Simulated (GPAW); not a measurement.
Records of electronic-structure calculations.

**GaP (F-43m): one start, several treatments of the self-energy**

The structure is cubic, space group F-43m (No. 216). The conventional cell has a = 5.450 Å, b = 5.450 Å, c = 5.450 Å, α = 90.00°, β = 90.00°, γ = 90.00°. Nearest to Ga lie 4 P at 2.36 Å. Nearest to P lie 4 Ga at 2.36 Å. Farther neighbours are not listed.

```yaml
method: DFT, LDA, plane waves, PAW (and 1 further level or step)
program: GPAW 26.7.0
settings_of_one_run: cutoff 450 eV, GPAW PAW setups 1.2.1 data release, 6×6×6 k-mesh, nbands 222
cost: 3 runs, 17 min in all on 4 MPI ranks of Intel Xeon 6975P-C (Granite Rapids), shared host (the runs of this entry)
notes: The cell and positions come from the Crystallography Open Database and are kept as given unless a step says otherwise. Limits: no spin-orbit coupling. Bands and cutoff are finite, so the gap is not at the basis limit. The miss can reach some tenths of an eV and take either sign; the mesh is an error of its own.
g0w0_godby_needs_plasmon_pole: 2.204 eV
g0w0_with_ralda_vertex: 2.203 eV
known_limits: not at the basis limit; no spin-orbit coupling
```

G0W0 with rALDA vertex: no change against G0W0, Godby-Needs plasmon pole, at other bands or cutoff, so not like for like. With the rALDA kernel as a vertex the gap is 2.14 eV (in the polarisability), 2.28 eV (in the self-energy) and 2.23 eV (in both), against 2.20 eV without.

[Paths, hosts, dates, memory and timing lines, banners, echoed tables and standing remarks are left out of the program output.]

[Logs are printed without paths, hosts, clocks, repeated set-up lines and the standing remarks that a program may print on its own settings, such as how far it seeks lower states.]

[Runs of the session that timed out or met a known fault of the program may be left out.]

[Hosts, paths, dates, database ids (printed as entryN), source tags and the programs' standing remarks are cut or masked in the printed files.]
